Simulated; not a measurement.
# V_B-H1 in BP (F-43m), charge −2, part 2 of 2

Wanted: the geometry of V_B-H1 at charge −2 in BP (F-43m), and the states that it brings. We take a cell of 64 host atoms with 1 B taken out and 1 H put in.

Plane-wave PAW DFT, r2SCAN; relaxation and single points of a defect supercell at fixed charge in a uniform background.

So far. Step 2 (Geometry, r2SCAN): Neighbours of the added atoms: H64: P8 1.40, P53 2.29, P46 2.36 Å.

**3. Single point on the relaxed structure**

Level of this step: plane-wave PAW DFT, r2SCAN; single point of a charged defect supercell on the structure relaxed with r2SCAN.

The relaxed structure is kept and the sampling changed to a 2×2×2 shifted mesh. This run also reports how far each state near the gap is spread.

The sampling is now a 2×2×2 shifted mesh.

Contents of qm2.point/input.yaml:

```yaml
crystal:
  checkpoint: "../qm2.relax_smeared.run"
  host: checkpoint
total_charge: -2
basis:
  ecutwfc: 500
  xc_grid: 2
hamiltonian:
  xc: r2scan
kpoints:
  mp_grid: { grid: [2, 2, 2], shift: [0.5, 0.5, 0.5] }
scf:
  occupations: { method: fermi_dirac, width: 0.01 }
  max_iter: 80
output:
  forces: true
  eigenvalues: true
  charged_corrections:
    epsilon: 9.3
    static_epsilon: 9.45
    defect_position: [0.5, 0.5, 0.5]
  eigenstates: { localisation: true }
  populations: true
checkpoint:
  read: "../qm2.relax_smeared.run"
  write: "../qm2.point.run"
  compress: false
  write_wavefunctions: false
  write_every: 100000
```

Started as:

```console
> dft run input.yaml --threads 4 --pin off --max-ram 7536MiB --backend cpu --events-out ev --progress --plain --runs-dir out
```

Numbers of over 12 decimals in the logs are rounded to 6 here.

The program printed:

```text
[...]
crystal.checkpoint: the structure is that of <dir>, a `relax` run, at its step 7: its result, under r2scan at a charge of -2 e; 64 atoms read, 0 with a starting moment; crystal.structure_sha256 for this input is
[...]
Crystal: 64 atoms, lattice volume = 746.836 Å³
Basis set: ecut = 500 eV, 18949 PW (Γ), exchange–correlation on 144×144×144 points (8 copies of the dense FFT grid, shifted against one another)
Bands: 192, of which v1, the nominal top of the filled ones, is band 128 counted from 1 (127 counted from 0)
Symmetry: 1 space group operations
[...]
k-points: 4 of 8 (time reversal used)
[...]
SCF iter   6: F=-29170.041679 eV  HF=-29170.041679 eV  |F-HF|=1.31e-8  |Δ(HF+E_count)|=   6.63e-7  Δρ=2.83e-6  dr2=6.91e-8  dr2_τ=5.99e-9  ethr=3.91e-11  ⟨swp⟩=8.5  Hψ=4237  notcnv=0
SCF 1 converged in 6 iterations: F = -29170.041679 eV  dr2 = 6.91e-8
[...]
SCF converged after 6 iterations
Free energy (F): -29170.041679 eV
[...]
Internal energy: -29170.041679 eV  (E = F + TS)
E sigma→0 (E₀):  -29170.041679 eV
Fermi energy:    10.429755 eV
[...]
--- Forces (eV/Å), atoms counted from 1 ---
  atom   1  B      0.00594089     0.00385761    -0.00501922
  atom   2  B      0.02141356     0.02155469    -0.02982463
  [... 5 atoms left out ...]
  atom   8  P     -0.08037568    -0.02501163     0.07517287
  [... 22 atoms left out ...]
  atom  31  P      0.44950526    -0.35963973     0.36882076
  [... 14 atoms left out ...]
  atom  46  P     -0.35290132    -0.35724925    -0.44071748
  [... 3 atoms left out ...]
  atom  50  B      0.00876034    -0.02892298     0.03262521
  atom  51  B     -0.03531825    -0.02794810    -0.00992943
  [... 1 atom left out ...]
  atom  53  P     -0.29807467     0.40015176     0.29292599
  [... 3 atoms left out ...]
  atom  57  B      0.04792979    -0.03324263     0.03028573
  atom  58  B     -0.03432834    -0.03401132    -0.04884099
  atom  59  B     -0.04427832     0.05174875     0.04605007
  [... 4 atoms left out ...]
  atom  64  H      0.24492447     0.25863574    -0.24857293
  max |Σ_I F_I| component: 7.62e-4 eV/Å
--- Charged-cell corrections in eV (Makov–Payne, q = -2.000 e, ε = 9.300 of the electrons, 9.450 with the ions) ---
[...]
E_corr1          = +0.968416  (monopole, q²α_M/2εL)
  F Makov-Payne    = n/a  (the rows are of the electrons' constant alone; dft place-levels tells what screens the charge)
[...]
--- Band table (eV) ---
[...]
[... further k-points left out ...]
--- Löwdin populations: 64 sites ---
  site symbol       q [e]
     0      B      3.7043
     1      B      3.7068
  [... 5 atoms left out ...]
     7      P      4.2983
  [... 22 atoms left out ...]
    30      P      4.7120
  [... 14 atoms left out ...]
    45      P      4.7114
  [... 3 atoms left out ...]
    49      B      3.7036
    50      B      3.7037
  [... 1 atom left out ...]
    52      P      4.7060
  [... 3 atoms left out ...]
    56      B      3.6937
    57      B      3.6936
    58      B      3.6935
  [... 4 atoms left out ...]
    63      H      0.9512
  spilling = 0.008837 (of n_electrons = 256.000000)
```

Run time: 59 s. Hardware: 4 threads of Arm Neoverse V2, shared host; peak memory 3.5 GiB.

Reading the cycles: dr2 is the Hartree energy of the density residual (eV), the measure of convergence; HF is the Harris–Foulkes estimate of the energy, which meets the free energy F at convergence.

Under r2SCAN at a 2×2×2 shifted mesh the largest force component on this structure is 0.45 eV/Å, so it isn't at rest in these settings.

From eigenstates.tsv, first k-point; energies on the run's zero. The participation number counts the atoms that a state is spread over, of 64; bands count from 0.

```
spin  band  energy (eV)  occupation  participation  largest share on  share
both   122        7.873        2.00           54.6               B50   0.02
both   123        8.209        2.00           15.5               P53   0.12
both   124        8.383        2.00           55.2               B25   0.03
both   125        8.384        2.00           55.3               B49   0.03
both   126        9.852        2.00           10.0               P53   0.27
both   127        9.875        2.00            9.6               P31   0.23
both   128       10.986        0.00           59.1                B4   0.03
both   129       10.987        0.00           59.1                P5   0.02
both   130       11.045        0.00           57.8                P8   0.03
both   131       11.498        0.00           62.3                P8   0.02
both   132       11.557        0.00           61.0               P14   0.02
```

Under r2SCAN at the first k-point of a 2×2×2 shifted mesh, the highest filled state is spread over 10 of 64 atoms, and the lowest empty one, 1.11 eV above it, is spread over 59 of 64 atoms.

Valence electrons by atom (Löwdin), nearest atoms first, with the excess over far atoms of the same element, which can also hold differences between inequivalent host sites (the log counts sites from 0):

```
atom  distance from the centre (Å)  electrons  excess
 H64                          0.69      0.951       -
 P53                          2.01      4.706   0.444
 P46                          2.03      4.711   0.450
 P31                          2.03      4.712   0.450
  P8                          2.08      4.298   0.037
 B58                          3.22      3.694  -0.019
 B59                          3.22      3.693  -0.019
 B57                          3.22      3.694  -0.019
```

From the caveats of place-levels on the r2SCAN run of this state at a 2×2×2 shifted mesh, each cut to its opening words:

- charge −2: it parts from the run at its places by a charge that spreads by about 1.9 Å along one vector (1.6 Å or more is wide), by its potential at epsilon 9.3, taken [...]
- charge −2: its alignment with the host at atomic sites is doubtful: the mean over the far sites moves by -0.0918 eV from their farther parts to their nearer, more than [...]

**4. Results**

| Item | Value |
| --- | --- |
| charge | −2 |
| total moment | none, the run has no spin polarisation |
| energy gained in the first finished relaxation of this state as set up | 2.07 eV, from the start as set up |
| largest displacement from the places given at the start | 0.16 Å |
| atoms nearest to the centre | H 0.69, P 2.01, P 2.03, P 2.03, P 2.08, B 3.22, B 3.22, B 3.22, B 3.22, B 3.22, B 3.22, B 3.22, B 3.23, B 3.23 Å |
| highest filled state at the first k-point | spread over 10 of 64 atoms |
| lowest empty state at the first k-point | 1.11 eV above it, spread over 59 of 64 atoms |

**Reading.** At charge −2 the cell relaxes by 2.07 eV from its start (a figure that depends in part on that start) in its first finished relaxation; after the last one (r2SCAN) atoms stand up to 0.16 Å from the places given at the start; at the first k-point the highest filled state is spread over 10 of 64 atoms and the lowest empty one lies 1.11 eV above it. place-levels (r2SCAN) holds charge −2 at 0 μB (lowest) and 2 μB (1.08 eV over the lowest), and puts (0/−2) at 0.97 eV above the valence top, with a gap of 1.41 eV. The energy fell by 2.069 eV from the randomly displaced start; against the sites as typed, H64 ends farthest off, by 0.16 Å, once the mean shift is taken out. Against a neutral run at the same places, place-levels reads the difference in charge as wide (1.95 Å where it is widest against the cell, wide from 1.57 Å); the carrier so read can be that of either run. Limits: r2SCAN makes the gap too small and tends to spread out bound carriers; force components of up to 0.45 eV/Å remain in a run at the final settings.

[Logs are printed without paths, hosts, clocks, repeated set-up lines and the standing remarks that a program may print on its own settings, such as how far it seeks lower states.]

[Hosts, paths, dates, database ids (printed as entryN), source tags and the programs' standing remarks are cut or masked in the printed files.]

[A defect's name tells the site on which it was built; relaxed atoms can leave that site.]

[For some hosts the program warned that the k-mesh of the response run may be too coarse for force constants and the static dielectric constant; such warnings are not shown here.]
